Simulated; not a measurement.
**S_O (+1) in a 24-atom cell of KLaPdO3 (C2/m)**

One charge state (+1) of a substitutional impurity in KLaPdO3 (C2/m), run in a cell of 24 host atoms with 1 O taken out and 1 S put in.

Program: an electronic-structure code. Level of theory: plane-wave PAW DFT, PBEsol; relaxation and single points of a defect supercell at fixed charge in a uniform background. Results are calculated unless marked as measured.

### 1. The structure

The cell holds 24 atoms: 4 K, 4 La, 4 Pd, 11 O and 1 S. Its edges and angles: a = 7.905 Å, b = 6.948 Å, c = 7.438 Å, α = 104.9°, β = 90.0°, γ = 106.5°. It derives from KLaPdO3 (space group C2/m). Nearest the centre at fractional (0.424, 0.698, 0.714): S11 at 0.00 Å, Pd18 at 2.03 Å, La3 at 2.48 Å, La15 at 2.48 Å, K1 at 2.68 Å, O21 at 2.84 Å, O9 at 2.84 Å, K14 at 2.89 Å. The cell carries charge +1.

Coordinates:

```xyz
24
Lattice="0.0000 -7.9052 0.0000 -6.6615 1.9763 0.0014 1.9934 0.0000 -7.1662" Properties=species:S:1:pos:R:3 pbc="T T T"
K    -0.7647   -1.9763   -4.0540
K    -3.9034    0.0000   -3.1108
La   -2.8307    0.0000   -6.5633
La   -1.8374   -1.9763   -0.6015
Pd   -6.1233   -1.9763   -1.6207
Pd    1.4551    0.0000   -5.5441
O    -0.4964    0.0000   -6.1794
O    -4.1717   -1.9763   -0.9854
O     1.5085   -1.9763   -5.7749
O    -6.1766    0.0000   -1.3899
S    -3.2261   -1.9763   -5.1127
O    -1.4420    0.0000   -2.0521
K    -0.7647   -5.9289   -4.0540
K    -3.9034   -3.9526   -3.1108
La   -2.8307   -3.9526   -6.5633
La   -1.8374   -5.9289   -0.6015
Pd   -6.1233   -5.9289   -1.6207
Pd    1.4551   -3.9526   -5.5441
O    -0.4964   -3.9526   -6.1794
O    -4.1717   -5.9289   -0.9854
O     1.5085   -5.9289   -5.7749
O    -6.1766   -3.9526   -1.3899
O    -3.2261   -5.9289   -5.1127
O    -1.4420   -3.9526   -2.0521
```

Screening for the image-charge correction: ε∞ = principal values (4.29, 5.73, 7.29), ε0 = principal values (9.93, 15.30, 18.48), computed on the host (DFPT, PBEsol).

The cell's shortest repeat is 6.9 Å.

The run is spin-polarised, with the moment locked to 1 μB.

### 2. Geometry, PBEsol

Each atom starts 0.03 Å or so off its site in a random direction. Forces are taken at one point at (¼, ¼, ¼). The cell holds 1 electron fewer than the neutral one, with a uniform background that keeps it neutral on the whole. The electron count is odd, so at least one spin is unpaired; this run locks the moment at 1 μB.

Contents of qp1_M1.relax/input.yaml:

```yaml
crystal:
  lattice:
    - [0.0, -3.95262212, 0.0]
    - [-6.66151954, 1.97631106, 0.00137365]
    - [1.99340476, 0.0, -7.16617241]
  atoms:
    - { symbol: K, position: [0.64204804, 0.28409607, 0.56576589] }
    - { symbol: K, position: [0.35795196, 0.71590393, 0.43423411] }
    - { symbol: La, position: [0.34952246, 0.69904492, 0.91600602] }
    - { symbol: La, position: [0.65047754, 0.30095508, 0.08399398] }
    - { symbol: Pd, position: [0.99346532, 0.98693064, 0.22634772] }
    - { symbol: Pd, position: [0.00653468, 0.01306936, 0.77365228] }
    - { symbol: O, position: [0.16628608, 0.33257216, 0.86236421] }
    - { symbol: O, position: [0.83371392, 0.66742784, 0.13763579] }
    - { symbol: O, position: [0.50734944, 0.01469888, 0.80586023] }
    - { symbol: O, position: [0.49265056, 0.98530112, 0.19413977] }
    - { symbol: O, position: [0.84891046, 0.69782092, 0.71358924] }
    - { symbol: O, position: [0.15108954, 0.30217908, 0.28641076] }
  supercell: [2, 1, 1]
  defects: [{ substitution: { at: 10, symbol: S } }]
total_charge: 1
basis:
  ecutwfc: 420
  xc_grid: 2
hamiltonian:
  xc: pbesol
  pseudopotentials: { kind: paw, paw: { folder: soft_1 }, xc_functional: pbe }
kpoints:
  mp_grid: { grid: [1, 1, 1], shift: [0.25, 0.25, 0.25] }
magnetization:
  spin_polarized: true
  initial_magnetization: 1
  spin_locking: { lock_magnetization: hard }
scf:
  occupations: { method: fixed }
  max_iter: 100
output:
  forces: true
  charged_corrections:
    epsilon: [[5.72, 0.0, 0.12], [0.0, 7.29, 0.0], [0.12, 0.0, 4.3]]
    static_epsilon: [[15.25, 0.0, -0.51], [0.0, 18.48, 0.0], [-0.51, 0.0, 9.98]]
relax:
  f_tol: 0.02
  max_steps: 80
  random_displacement: { amplitude: 0.03, seed: 2830 }
checkpoint:
  write: "../qp1_M1.relax.run"
  compress: false
  write_wavefunctions: true
  write_every: 100000
```

The run is started by

```bash
$ dft run input.yaml --threads 4 --pin off --max-ram 15073MiB --backend cpu --events-out ev --progress --plain --runs-dir out
```

Numbers of over 12 decimals in the logs are rounded to 6 here.

Log:

```text
[... repeated set-up lines and file paths are left out, and long positions are rounded to six places ...]
Engine: dft, aarch64-unknown-linux-gnu
Pseudopotentials: kind: paw
Pseudopotential: K, paw, valence charge 9, recommended cutoff 420 eV (normal), soft_1/K.paw
Pseudopotential: La, paw, valence charge 11, recommended cutoff 420 eV (normal), soft_1/La.paw
Pseudopotential: Pd, paw, valence charge 18, recommended cutoff 420 eV (normal), soft_1/Pd.paw
Pseudopotential: O, paw, valence charge 6, recommended cutoff 420 eV (normal), soft_1/O.paw
Pseudopotential: S, paw, valence charge 6, recommended cutoff 420 eV (normal), soft_1/S.paw
Functional definition: PBEsol
  exchange = pbesol_x
  correlation = pbesol_c
Crystal: 24 atoms, lattice volume = 377.356 Å³
Basis set: ecut = 420 eV, 7387 PW (Γ), exchange–correlation on 108×96×100 points (8 copies of the dense FFT grid, shifted against one another)
Bands: 136, of which v1, the nominal top of the filled ones, is band 112 counted from 1 (111 counted from 0)
Symmetry: 1 space group operations
k-points: 1
Non-local potential: K, projectors of the file, l = 0: 3, l = 1: 2, l = 2: 2
Non-local potential: La, projectors of the file, l = 0: 3, l = 1: 2, l = 2: 2, l = 3: 3
Non-local potential: Pd, projectors of the file, l = 0: 2, l = 1: 2, l = 2: 2, l = 3: 1
Non-local potential: O, projectors of the file, l = 0: 2, l = 1: 2, l = 2: 1
Non-local potential: S, projectors of the file, l = 0: 2, l = 1: 2, l = 2: 1
PAW form: soft (Blöchl's): semilocal exchange-correlation on the pseudo side does not see the compensation charge
PAW frozen core: K, regenerated for the run's functional, and the local potential with it (the file was generated under x = pbe(κ = 0.804, μ = 0.219515), c = pbe(β = 0.066725))
PAW frozen core: La, regenerated for the run's functional, and the local potential with it (the file was generated under x = pbe(κ = 0.804, μ = 0.219515), c = pbe(β = 0.066725))
PAW frozen core: Pd, regenerated for the run's functional, and the local potential with it (the file was generated under x = pbe(κ = 0.804, μ = 0.219515), c = pbe(β = 0.066725))
PAW frozen core: O, regenerated for the run's functional, and the local potential with it (the file was generated under x = pbe(κ = 0.804, μ = 0.219515), c = pbe(β = 0.066725))
PAW frozen core: S, regenerated for the run's functional, and the local potential with it (the file was generated under x = pbe(κ = 0.804, μ = 0.219515), c = pbe(β = 0.066725))
PAW one-centre angular grid: K, 110 points (default); XC on 64 Gauss nodes
PAW one-centre angular grid: La, 590 points (default); XC on 64 Gauss nodes
PAW one-centre angular grid: Pd, 590 points (default); XC on 64 Gauss nodes
PAW one-centre angular grid: O, 110 points (default); XC on 64 Gauss nodes
PAW one-centre angular grid: S, 110 points (default); XC on 64 Gauss nodes
Initial density: superposition of atomic densities (chi_scale 0.1, normalization cell, long waves kept (reshape's long-wave potential 0.30 eV rms))
Starting moments: Σ|m| = 1 μB on 24 of 24 sites
Initial wavefunctions: pseudopotential atomic-orbital guess
Functional: x = pbesol(κ = 0.804, μ = 0.123457), c = pbesol(β = 0.046)
SCF iter   1: F=—  HF=-65518.695281 eV  |F-HF|=—  |Δ(HF+E_count)|=         —  Δρ=3.57e-1 (↑3.57e-1 ↓3.44e-1)  dr2=3.84e3  dr2_m=2.94e-1  M=1.000 μB ∫|m|=1.025 μB  β_m=0.30  ethr=3.10e-3  ⟨swp⟩=5.0  Hψ=882  notcnv=0  defer=36
preconditioner: auto → Resta (q_TF=auto, 2.499 Å⁻¹)  ε∞=7.6  [insulator: Δε(μ)=0.051 eV  Ē_g=9.869 eV  n_scr=94 (ndim 8)  ℏωp=25.3 eV  f_vac=0.000  ε∞_Penn≈7.6]
spin=Collinear: Resta preconditioning applied to the charge; magnetization (m = ρ↑ − ρ↓) channel mixes plain (no charge-response kernel on spin).
SCF iter   2: F=—  HF=-65511.212514 eV  |F-HF|=—  |Δ(HF+E_count)|=    7.48e0  Δρ=1.23e-1 (↑1.23e-1 ↓1.22e-1)  dr2=3.14e2  dr2_m=5.98e-2  M=1.000 μB ∫|m|=1.018 μB  β_m=0.26  ethr=3.10e-3  ⟨swp⟩=10.0  Hψ=2262  notcnv=0  defer=45
SCF iter   3: F=—  HF=-65463.042918 eV  |F-HF|=—  |Δ(HF+E_count)|=    4.82e1  Δρ=7.78e-2 (↑7.78e-2 ↓7.50e-2)  dr2=1.05e2  dr2_m=6.27e-2  M=1.000 μB ∫|m|=1.034 μB  β_m=0.63  ethr=3.10e-3  ⟨swp⟩=5.0  Hψ=647  notcnv=0  defer=43
SCF iter   4: F=—  HF=-65437.894004 eV  |F-HF|=—  |Δ(HF+E_count)|=    2.51e1  Δρ=7.57e-2 (↑6.61e-2 ↓7.57e-2)  dr2=1.26e2  dr2_m=4.34e-1  M=1.000 μB ∫|m|=1.060 μB  β_m=0.58  ethr=3.10e-3  ⟨swp⟩=6.0  Hψ=623  notcnv=0  defer=43
SCF iter   5: F=—  HF=-65425.340224 eV  |F-HF|=—  |Δ(HF+E_count)|=    1.26e1  Δρ=3.74e-2 (↑3.31e-2 ↓3.74e-2)  dr2=2.49e1  dr2_m=1.02e-1  M=1.000 μB ∫|m|=1.099 μB  β_m=0.51  ethr=3.10e-3  ⟨swp⟩=4.0  Hψ=755  notcnv=0  defer=45
SCF iter   6: F=—  HF=-65421.266515 eV  |F-HF|=—  |Δ(HF+E_count)|=    4.07e0  Δρ=2.09e-2 (↑1.88e-2 ↓2.09e-2)  dr2=9.04e0  dr2_m=5.63e-2  M=1.000 μB ∫|m|=1.090 μB  β_m=0.58  ethr=3.10e-3  ⟨swp⟩=3.0  Hψ=485  notcnv=0  defer=44
SCF iter   7: F=—  HF=-65420.168688 eV  |F-HF|=—  |Δ(HF+E_count)|=    1.10e0  Δρ=1.57e-2 (↑1.52e-2 ↓1.57e-2)  dr2=5.83e0  dr2_m=1.95e-2  M=1.000 μB ∫|m|=1.079 μB  β_m=0.60  ethr=3.10e-3  ⟨swp⟩=2.0  Hψ=307  notcnv=0  defer=44
SCF iter   8: F=—  HF=-65418.836451 eV  |F-HF|=—  |Δ(HF+E_count)|=    1.33e0  Δρ=9.23e-3 (↑9.23e-3 ↓9.04e-3)  dr2=2.07e0  dr2_m=7.63e-3  M=1.000 μB ∫|m|=1.080 μB  β_m=0.58  ethr=2.61e-3  ⟨swp⟩=2.0  Hψ=425  notcnv=0  defer=44
SCF iter   9: F=—  HF=-65418.343713 eV  |F-HF|=—  |Δ(HF+E_count)|=   4.93e-1  Δρ=5.60e-3 (↑5.51e-3 ↓5.60e-3)  dr2=7.72e-1  dr2_m=4.41e-3  M=1.000 μB ∫|m|=1.085 μB  β_m=0.56  ethr=9.28e-4  ⟨swp⟩=2.0  Hψ=425  notcnv=0  defer=45
SCF iter  10: F=—  HF=-65418.088793 eV  |F-HF|=—  |Δ(HF+E_count)|=   2.55e-1  Δρ=1.76e-3 (↑1.19e-3 ↓1.76e-3)  dr2=3.75e-2  dr2_m=1.25e-3  M=1.000 μB ∫|m|=1.096 μB  β_m=0.58  ethr=3.46e-4  ⟨swp⟩=3.5  Hψ=434  notcnv=0  defer=45
SCF iter  11: F=—  HF=-65418.084946 eV  |F-HF|=—  |Δ(HF+E_count)|=   3.85e-3  Δρ=1.16e-3 (↑6.63e-4 ↓1.16e-3)  dr2=1.76e-2  dr2_m=6.38e-4  M=1.000 μB ∫|m|=1.095 μB  β_m=0.55  ethr=1.68e-5  ⟨swp⟩=3.0  Hψ=454  notcnv=0  defer=45
SCF iter  12: F=—  HF=-65418.083405 eV  |F-HF|=—  |Δ(HF+E_count)|=   1.54e-3  Δρ=6.22e-4 (↑3.61e-4 ↓6.22e-4)  dr2=4.41e-3  dr2_m=2.27e-4  M=1.000 μB ∫|m|=1.096 μB  β_m=0.52  ethr=7.90e-6  ⟨swp⟩=3.0  Hψ=299  notcnv=0  defer=45
SCF iter  13: F=—  HF=-65418.083158 eV  |F-HF|=—  |Δ(HF+E_count)|=   2.47e-4  Δρ=2.16e-4 (↑1.69e-4 ↓2.16e-4)  dr2=5.49e-4  dr2_m=3.31e-5  M=1.000 μB ∫|m|=1.096 μB  β_m=0.60  ethr=1.98e-6  ⟨swp⟩=2.0  Hψ=324  notcnv=0  defer=45
[...]
SCF iter   3: F=—  HF=-65420.015115 eV  |F-HF|=—  |Δ(HF+E_count)|=   1.54e-4  Δρ=1.82e-4 (↑1.30e-4 ↓1.82e-4)  dr2=4.03e-4  dr2_m=1.08e-5  M=1.000 μB ∫|m|=1.098 μB  β_m=0.43  ethr=3.32e-7  ⟨swp⟩=2.0  Hψ=362  notcnv=0  defer=39
SCF iter   4: F=—  HF=-65420.015059 eV  |F-HF|=—  |Δ(HF+E_count)|=   5.54e-5  Δρ=6.21e-5 (↑4.51e-5 ↓6.21e-5)  dr2=3.96e-5  dr2_m=1.53e-6  M=1.000 μB ∫|m|=1.098 μB  β_m=0.45  ethr=1.81e-7  ⟨swp⟩=2.0  Hψ=349  notcnv=0  defer=39
SCF iter   5: F=—  HF=-65420.015403 eV  |F-HF|=—  |Δ(HF+E_count)|=   3.43e-4  Δρ=2.77e-5 (↑2.41e-5 ↓2.77e-5)  dr2=9.17e-6  dr2_m=1.87e-7  M=1.000 μB ∫|m|=1.098 μB  β_m=0.59  ethr=1.78e-8  ⟨swp⟩=2.0  Hψ=265  notcnv=0  defer=39
SCF iter   6: F=—  HF=-65420.015402 eV  |F-HF|=—  |Δ(HF+E_count)|=   4.75e-7  Δρ=1.35e-5 (↑1.19e-5 ↓1.35e-5)  dr2=2.65e-6  dr2_m=2.02e-8  M=1.000 μB ∫|m|=1.098 μB  β_m=0.53  ethr=4.11e-9  ⟨swp⟩=2.0  Hψ=419  notcnv=0  defer=39
SCF iter   7: F=—  HF=-65420.015402 eV  |F-HF|=—  |Δ(HF+E_count)|=   2.14e-7  Δρ=5.23e-6 (↑5.23e-6 ↓5.07e-6)  dr2=3.34e-7  dr2_m=3.71e-9  M=1.000 μB ∫|m|=1.098 μB  β_m=0.73  ethr=1.19e-9  ⟨swp⟩=2.0  Hψ=388  notcnv=0  defer=39
SCF iter   8: F=—  HF=-65420.015402 eV  |F-HF|=—  |Δ(HF+E_count)|=   1.64e-7  Δρ=3.83e-6 (↑2.96e-6 ↓3.83e-6)  dr2=1.89e-7  dr2_m=2.07e-9  M=1.000 μB ∫|m|=1.098 μB  β_m=0.62  ethr=4.48e-11  ⟨swp⟩=4.0  Hψ=874  notcnv=0
SCF iter   9: F=-65420.015402 eV  HF=-65420.015402 eV  |F-HF|=5.05e-9  |Δ(HF+E_count)|=   6.89e-9  Δρ=1.17e-6 (↑9.33e-7 ↓1.17e-6)  dr2=1.84e-8  dr2_m=2.17e-10  M=1.000 μB ∫|m|=1.098 μB  ethr=4.48e-11  ⟨swp⟩=2.0  Hψ=891  notcnv=0
SCF 7 converged in 9 iterations: F = -65420.015402 eV  dr2 = 1.84e-8
relax step   7: F+E_penalty+E_count = -65420.01540214 eV  Δ(F+E_penalty+E_count) = -2.697e-4 eV  max|allowed force component| = 1.893e-2 eV/Å  Δτ_max = 0.0090 Å  (9 SCF iters, accepted)
NSCF: frozen V_eff on 1 k-points
the band table was solved once a step of the walk had ended and its energy, with any forces and stress, was formed, with the checks that follow a solve (1367 applications of the Hamiltonian). They found nothing against the state; [...]
SCF converged after 9 iterations
Stability checked in part: among states of this total moment the steps that led to this state did not find it unstable. No probe was made; neither looks for a lower state of another moment (fixed_total_moment; see scf.lower_state_search)
Magnetization: 1.0000 μB (112.0000 up, 111.0000 down)
Absolute magnetization: 1.0959 μB (∫|ρ↑−ρ↓|, with the PAW one-centre terms)
Spin contamination: 0.0006 ħ² per cell (⟨S²⟩ above its minimum at these occupations)
Per-site moments (μB) at R_I (Å): [(0.000219061, 1.125479), (0.00103797, 1.094895), (0.00502837, 0.977378), [... 21 left out ...]
Free energy (F): -65420.015402 eV
Harris-Foulkes:  -65420.015402 eV  (|F-HF|=5.05e-9)
Internal energy: -65420.015402 eV  (E = F + TS)
E sigma→0 (E₀):  -65420.015402 eV
Fermi energy:    9.951473 (↑ 9.951473, ↓ 9.834009) eV
--- Per-component energies (eV) ---
  E_band       = -1440.681476
  E_kinetic    = 5506.108710
  E_local      = -20400.621072  (includes V_loc(G=0)·N_el)
  E_nonlocal   = 2512.605957
  E_hartree    = 8276.431877
  E_xc         = -2519.958840
  E_vxc        = -3016.712117  (∫ρ·V_xc dr)
  E_paw        = -41654.154446  (= ΣΔE_a)
  E_vpaw       = -2594.935583  (= ΣTr[D̂ρ^β])
  E_aug_tail   = 0.009340  (compensation charges beyond the density's cutoff)
  E_ewald      = -17143.204831
  E_core_change = 2.767903  (= ΣΔE_core)
  E_smearing   = -0.000000  (= −TS)
  E_closure    = 0.000000  (closes the sum)
  E_deformation_potential = 18.787799  (in the stress; not in F)
  Σ components = -65420.015402   (vs F -65420.015402, Δ=0.00e0)
--- Forces (eV/Å), atoms counted from 1 ---
  atom   1  K     -0.00111706    -0.00218511    -0.00019419
  atom   2  K     -0.00331753     0.00017901     0.00091659
  atom   3  La     0.00090106    -0.00265497    -0.00100119
  atom   4  La    -0.00377187     0.00296607    -0.00057934
  atom   5  Pd    -0.00710437     0.00334605     0.00016717
  atom   6  Pd    -0.00297019     0.00014874     0.00164988
  atom   7  O      0.00031843    -0.00303443    -0.00273095
  atom   8  O      0.00327396     0.01163542    -0.00296243
  atom   9  O      0.00010628     0.00120115     0.00479426
  atom  10  O      0.00645032     0.00183749    -0.00339206
  atom  11  S      0.00145749    -0.00348944     0.00060698
  atom  12  O      0.00260685    -0.01893300     0.00118301
  atom  13  K      0.00119975    -0.00126452    -0.00010372
  atom  14  K     -0.00041490     0.00421782     0.00104574
  atom  15  La     0.00075639    -0.00195986     0.00331757
  atom  16  La     0.00087043     0.00836268     0.00125819
  atom  17  Pd    -0.00093334     0.00476076    -0.00224937
  atom  18  Pd     0.00400953     0.00282913    -0.00559970
  atom  19  O     -0.00197311    -0.00159471     0.00451490
  atom  20  O     -0.00376691     0.00528620     0.00202810
  atom  21  O      0.00101496     0.00181394    -0.00112695
  atom  22  O      0.00083245     0.00021615    -0.00014226
  atom  23  O     -0.00077480    -0.00093259    -0.00093645
  atom  24  O      0.00227976    -0.01271822    -0.00045823
  max |Σ_I F_I| component: 6.64e-5 eV/Å
--- Charged-cell corrections in eV (Makov–Payne, q = +1.000 e, ε = [[15.250, 0.000, -0.510], [0.000, 18.480, 0.000], [-0.510, 0.000, 9.980]]) ---
  F (periodic)     = -65420.015402  (uncorrected; the corrections below are reported, never added to it)
  E_corr1          = +0.196807  (monopole, q²α_M/2ε̄L, of the cell on which ε is isotropic)
  F Makov-Payne    = -65419.818595  (F + E_corr1; no measured alignment; for a localised charge, not one spread in a band: unchecked)
  no potential alignment in this run, which stands beside a crystal: run the host's input off dft write-host-input, and read the two finished runs by dft place-levels (neither reads a slab, a wire or a sheet, whose cell leaves a vacuum)
--- Band table (eV) ---
  k-point 0 ↑: bands = ["-74.6681", "-74.5556", "-74.5436", "-74.4441", [... 128 left out ...] "14.5987", "14.6270", "14.6391", "14.6640"]
  k-point 0 ↓: bands = ["-74.5762", "-74.4616", "-74.4308", "-74.3617", [... 128 left out ...] "14.6035", "14.6300", "14.6431", "14.6683"]
--- Relaxed structure (7 steps of the walk, 7 accepted, 0 SCFs on fresh bases) ---
  F+E_penalty+E_count = -65420.01540214 eV   max|allowed force component| = 1.893e-2 eV/Å
  atoms:
    - { symbol: K, position: [0.306438, 0.239504, 0.559404] }
    - { symbol: K, position: [0.148240, 0.710924, 0.418708] }
    - { symbol: La, position: [0.167696, 0.700367, 0.924614] }
    - { symbol: La, position: [0.331482, 0.314347, 0.098952] }
    - { symbol: Pd, position: [0.498303, 0.988474, 0.225629] }
    - { symbol: Pd, position: [0.007061, 0.019362, 0.782830] }
    - { symbol: O, position: [0.080309, 0.333915, 0.875203] }
    - { symbol: O, position: [0.419758, 0.674955, 0.126093] }
    - { symbol: O, position: [0.257668, 0.024446, 0.824128] }
    - { symbol: O, position: [0.247569, 0.989514, 0.200553] }
    - { symbol: S, position: [0.418563, 0.674262, 0.647450] }
    - { symbol: O, position: [0.070292, 0.299898, 0.290206] }
    - { symbol: K, position: [0.820765, 0.288072, 0.569114] }
    - { symbol: K, position: [0.714853, 0.721864, 0.425802] }
    - { symbol: La, position: [0.684767, 0.698497, 0.921103] }
    - { symbol: La, position: [0.823444, 0.299263, 0.085678] }
    - { symbol: Pd, position: [0.997579, 0.991832, 0.224787] }
    - { symbol: Pd, position: [0.505564, 0.022626, 0.772916] }
    - { symbol: O, position: [0.587880, 0.339663, 0.885659] }
    - { symbol: O, position: [0.918790, 0.672166, 0.133850] }
    - { symbol: O, position: [0.755684, 0.016398, 0.808532] }
    - { symbol: O, position: [0.746659, 0.985711, 0.195528] }
    - { symbol: O, position: [0.931061, 0.706129, 0.718672] }
    - { symbol: O, position: [0.576613, 0.299061, 0.293627] }
```

The job ended after 49 s (4 threads of Arm Neoverse V1, shared host; peak memory 0.94 GiB).

Step by step:

```csv
step,energy less that of the first step (eV),largest force component (eV/Å)
1,0.0000,4.6155
2,-1.5172,0.9461
3,-1.8308,0.3639
4,-1.9169,0.1417
5,-1.9270,0.1113
6,-1.9320,0.0336
7,-1.9323,0.0189
```

The atoms that moved most (Å, from the sites as typed, ahead of the random displacement, the mean shift of all atoms taken out):

```csv
atom,dx,dy,dz,length
S11,0.027,0.005,0.477,0.477
K1,0.287,0.032,0.048,0.293
K14,-0.054,-0.267,0.063,0.280
K2,0.005,0.238,0.114,0.264
O19,0.002,-0.019,-0.164,0.165
O9,-0.026,-0.008,-0.128,0.131
La4,-0.057,-0.018,-0.104,0.120
O8,-0.071,-0.003,0.085,0.111
```

The relaxed structure:

```xyz
24
Lattice="0.0000 -7.9052 0.0000 -6.6615 1.9763 0.0014 1.9934 0.0000 -7.1662" Properties=species:S:1:pos:R:3 pbc="T T T"
K    -0.4803   -1.9491   -4.0085
K    -3.9012    0.2331   -2.9996
La   -2.8224    0.0585   -6.6250
La   -1.8968   -1.9992   -0.7087
Pd   -6.1350   -1.9857   -1.6155
Pd    1.4315   -0.0176   -5.6099
O    -0.4797    0.0251   -6.2714
O    -4.2449   -1.9844   -0.9027
O     1.4800   -1.9886   -5.9058
O    -6.1919   -0.0015   -1.4358
S    -3.2010   -1.9763   -4.6388
O    -1.4193    0.0370   -2.0793
K    -0.7845   -5.9190   -4.0780
K    -3.9599   -4.2245   -3.0504
La   -2.8169   -4.0328   -6.5998
La   -1.8228   -5.9181   -0.6136
Pd   -6.1590   -5.9259   -1.6095
Pd    1.3900   -3.9519   -5.5388
O    -0.4972   -3.9761   -6.3463
O    -4.2108   -5.9349   -0.9583
O     1.5025   -5.9415   -5.7941
O    -6.1766   -3.9545   -1.3998
O    -3.2713   -5.9647   -5.1492
O    -1.4069   -3.9672   -2.1038
```

The largest force component ends at 0.0189 eV/Å, within the tolerance of 0.02 eV/Å. The energy fell by 1.93 eV, counted from the randomly displaced start.

Neighbours of S11 at the end:

```csv
atom,distance (Å)
Pd18,2.257
K1,2.793
K2,2.839
K14,2.855
La15,2.867
La3,2.869
O21,3.020
O9,3.063
```

[end of part 1 of 2]

[Logs are printed without paths, hosts, clocks, repeated set-up lines and the standing remarks that a program may print on its own settings, such as how far it seeks lower states.]

[Hosts, paths, dates, database ids (printed as entryN), source tags and the programs' standing remarks are cut or masked in the printed files.]

[A defect's name tells the site on which it was built; relaxed atoms can leave that site.]

[For some hosts the program warned that the k-mesh of the response run may be too coarse for force constants and the static dielectric constant; such warnings are not shown here.]
